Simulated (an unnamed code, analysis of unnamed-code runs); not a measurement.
# V_S in monolayer HfS2: energy, spin and levels, part 3 of 3

Question: what does V_S cost in monolayer HfS2, which spin state does it take, and where do its states lie against the vacuum level? Model: a cell of 27 host atoms with 1 S taken out, with vacuum above and below.

unnamed code; plane-wave PAW DFT, PBEsol and LDA; supercells relaxed in a periodic cell with vacuum, the primitive cell and the final single points with the Coulomb interaction cut along the normal.

So far. Step 6 (Energies and states on the vacuum scale): Under PBEsol at the first k-point of a 2×2×1 Γ-centred mesh, the highest filled state is spread over 17 of 26 atoms, and the lowest empty one, 0.17 eV above it, is spread over 18 of 26 atoms.

## (6) Energies and states on the vacuum scale (continued)

Level of this step: plane-wave PAW DFT, PBEsol, Coulomb cut-off along the normal; single point of a defect in a monolayer on the structure relaxed with PBEsol (unnamed code).

Valence density in the ca plane at fractional y = 0.444, through the centre, with atoms of S within 0.45 Å of it. It is the smooth field of the valence electrons, not physical close to the nuclei.

Ten steps, logarithmic in the rise over the least value, from '0' (0.0 e/Å³) to '9' (1.1 e/Å³), each cell a mean:
```
00000000001245566566788875310000000000000000
00000000000123444567999997420000000000000000
00000000000112334467997998521000000000000000
00000000000123444567999997521000000000000000
00000000001245666667889875310000000000000000
00000000002356787766666653210000000000000000
00000000012467888775544321100000000000000000
00000000002357787665432110000000000000000000
00000000001245666543321100000000000000000000
00000000000123444433211000000000000000000000
00000000000122333332211000000000000000000000
00000000000123444433211000000000000000000000
00000000001245666544321100000000000000000000
00000000002357787765432210000000000000000000
00000000012467888776544332100000000000000000
00000000001356777766667653210000000000000000
00000000001235566667899986410000000000000000
00000000000123444567999997521000000000000000
00000000000112334467997998521000000000000000
00000000000123444567899997420000000000000000
00000000001245666666788865310000000000000000
00000000002356777777666543100000000000000000
00000000012467888887655432100000000000000000
00000000001356777777666543100000000000000000
```
Columns run along c (16.0 Å, from fractional 0.30 to 0.79 of the cell), rows up along a (10.8 Å). Atoms in or near the plane, at fractional coordinates: S at (0.54, 0.23), S at (0.54, 0.88).

Formation energy from total energies, with S (S12 rings, Pnnm; not the stable S8 form) as references:

```csv
total moment (μB),formation energy (eV)
0,3.41
2,3.52
```

At the limits that the elements set: 1.04 eV (Hf-rich) and 3.41 eV (S-rich); other compounds of these elements are not counted.

## (7) The same structures under LDA

LDA on the structures relaxed with PBEsol shows how much of the energy belongs to the functional at a fixed structure; lattice and atoms are not at rest under it.

The input, q0.point.lda/input.yaml:

```yaml
crystal:
  lattice:
    - [10.79133016, 0.0, 0.0]
    - [-5.39566508, 9.34556606, 0.0]
    - [0.0, 0.0, 33.0]
  atoms:
    - { symbol: Hf, position: [0.30734711, 0.32003696, 0.49407963] }
    - { symbol: S, position: [0.22907778, 0.12023527, 0.54378293] }
[... 7 atom lines left out ...]
    - { symbol: Hf, position: [0.67946743, 0.32006495, 0.49407952] }
[... 1 atom line left out ...]
    - { symbol: S, position: [0.44732533, 0.2278748, 0.45721217] }
    - { symbol: Hf, position: [0.67949873, 0.69217725, 0.49410934] }
    - { symbol: S, position: [0.4473778, 0.55218354, 0.45721835] }
[... 8 atom lines left out ...]
    - { symbol: S, position: [0.77161791, 0.55221314, 0.45722297] }
[... 2 atom lines left out ...]
    - { symbol: S, position: [0.78494245, 0.90305834, 0.45445465] }
  periodic: [true, true, false]
basis:
  ecutwfc: 420
  xc_grid: 2
hamiltonian:
  xc: lda
kpoints:
  mp_grid: { grid: [2, 2, 1] }
scf:
  occupations: { method: fixed }
  max_iter: 60
output:
  forces: true
  eigenvalues: true
checkpoint:
  write: "../q0.point.lda.run"
  compress: false
  write_wavefunctions: false
  write_every: 100000
```

On the command line:

```
> dft run input.yaml --threads 4 --pin off --max-ram 10362MiB --backend cpu --events-out ev --progress --plain --runs-dir out
```

Numbers of over 12 decimals in the logs are rounded to 6 here.

Output:

```text
[...]
Crystal: 26 atoms, lattice volume = 3328.086 Å³
Basis set: ecut = 420 eV, 64971 PW (Γ), exchange–correlation on 150×150×450 points (8 copies of the dense FFT grid, shifted against one another)
Bands: 202, of which v1, the nominal top of the filled ones, is band 168 counted from 1 (167 counted from 0)
Symmetry: 1 space group operations
[...]
k-points: 4
[...]
SCF iter   1: F=—  HF=-154112.030471 eV  |F-HF|=—  |Δ(HF+E_count)|=         —  Δρ=3.87e-3  dr2=1.04e0  ethr=1.77e-3  ⟨swp⟩=7.0  Hψ=3682  notcnv=0  defer=128
[...]
SCF iter  11: F=-154111.804712 eV  HF=-154111.804712 eV  |F-HF|=1.66e-8  |Δ(HF+E_count)|=   4.48e-9  Δρ=9.97e-7  dr2=3.85e-8  ethr=2.98e-11  ⟨swp⟩=27.0  Hψ=7310  notcnv=0
SCF 1 converged in 11 iterations: F = -154111.804712 eV  dr2 = 3.85e-8
[...]
SCF converged after 11 iterations
Free energy (F): -154111.804712 eV
[...]
Internal energy: -154111.804712 eV  (E = F + TS)
E sigma→0 (E₀):  -154111.804712 eV
Fermi energy:    -5.292565 eV
[...]
--- Forces (eV/Å), atoms counted from 1 ---
  atom   1  Hf    -0.08155577    -0.04606911    -0.06009210
  atom   2  S     -0.03289394    -0.02375010    -0.29341314
  [... 2 atoms left out ...]
  atom   5  S     -0.03895061    -0.01862080    -0.29162046
  [... 4 atoms left out ...]
  atom  10  Hf     0.08222672    -0.04805407    -0.05797106
  [... 1 atom left out ...]
  atom  12  S     -0.00003730    -0.00005020     0.25566090
  atom  13  Hf    -0.00287781     0.09348525    -0.06266095
  atom  14  S     -0.00039830     0.00051449     0.25650755
  [... 1 atom left out ...]
  atom  16  S     -0.00290378     0.04243781    -0.29242448
  [... 5 atoms left out ...]
  atom  22  S      0.03660926    -0.01876436    -0.29187417
  atom  23  S      0.00181722    -0.00026280     0.25592635
  [... 1 atom left out ...]
  atom  25  S      0.00292746     0.04110305    -0.29174960
  [... 1 atom left out ...]
  max |Σ_I F_I| component: 9.03e-5 eV/Å
--- Band table (eV) ---
[...]
[... further k-points left out ...]
  ° read free of the cell's end (the report's vacuum.weakly_bound_levels)
```

Wall time 100 s (4 threads of Arm Neoverse V1, shared host); peak memory 7.1 GiB; 6.5 min of CPU time.

Formation energy from total energies, with S (S12 rings, Pnnm; not the stable S8 form) as references:

| total moment (μB) | formation energy (eV) |
| --- | --- |
| 0 | 3.39 |

At the limits that the elements set: 1.04 eV (Hf-rich) and 3.39 eV (S-rich); other compounds of these elements are not counted.

Against PBEsol the formation energy goes from 3.41 to 3.39 eV.

## (8) Outcome

```yaml
valence_top_of_the_perfect_sheet_below_vacuum: 6.29 eV
gap_of_the_perfect_sheet_pbesol: 1.09 eV
largest_displacement_common_shift_taken_out: 0.31 Å
atoms_nearest_to_the_centre: Hf 2.84, Hf 2.84, Hf 2.84, S 3.50, S 3.50, S 3.50, S 3.51, S 3.51, S 3.51, S 3.51, S 3.51, S 3.51 Å
formation_energy_elements_as_references_pbesol: 3.41 eV
formation_energy_elements_as_references_lda: 3.39 eV
moment_of_the_lowest_state_among_those_obtained: 0 μB
levels_over_0p1_ev_inside_the_gap_on_about_a_quarter_of_the_atoms_or_fewer: 0
```

In words: Under PBEsol the neutral defect costs 3.41 eV against the perfect sheet and the elements' reference phases, lowest with the moment held at 0 μB; the state with 2 μB lies 0.11 eV higher. At the first k-point no level inside the gap and clear of its edges is confined to about a quarter of the atoms or fewer. At the first k-point spread-out states at the conduction bottom hold 2.0 electrons: the defect gives electrons to the sheet's band, as a shallow donor does. The energy depends on the cell's size and k-points through band filling. Across PBEsol and LDA the formation energy spans 0.02 eV on one structure. Not obtained: single point, charge 0, LDA at 2 μB (time limit). Keep in mind: the images lie 10.8 Å apart in the plane; semilocal functionals make the gap too small and spread bound carriers; Kohn–Sham levels are not transition levels, and excitons, strong in sheets, are left out; spin–orbit coupling, which matters for the heavy atoms here, is left out; a free-standing sheet, no substrate.

[Logs are printed without paths, hosts, clocks, repeated set-up lines and the standing remarks that a program may print on its own settings, such as how far it seeks lower states.]

[Hosts, paths, dates, database ids (printed as entryN), source tags and the programs' standing remarks are cut or masked in the printed files.]

[Maps of the electrostatic potential energy from the unnamed code leave out the sawtooth potential of an applied field or a dipole correction, so their vacuum need not be flat.]
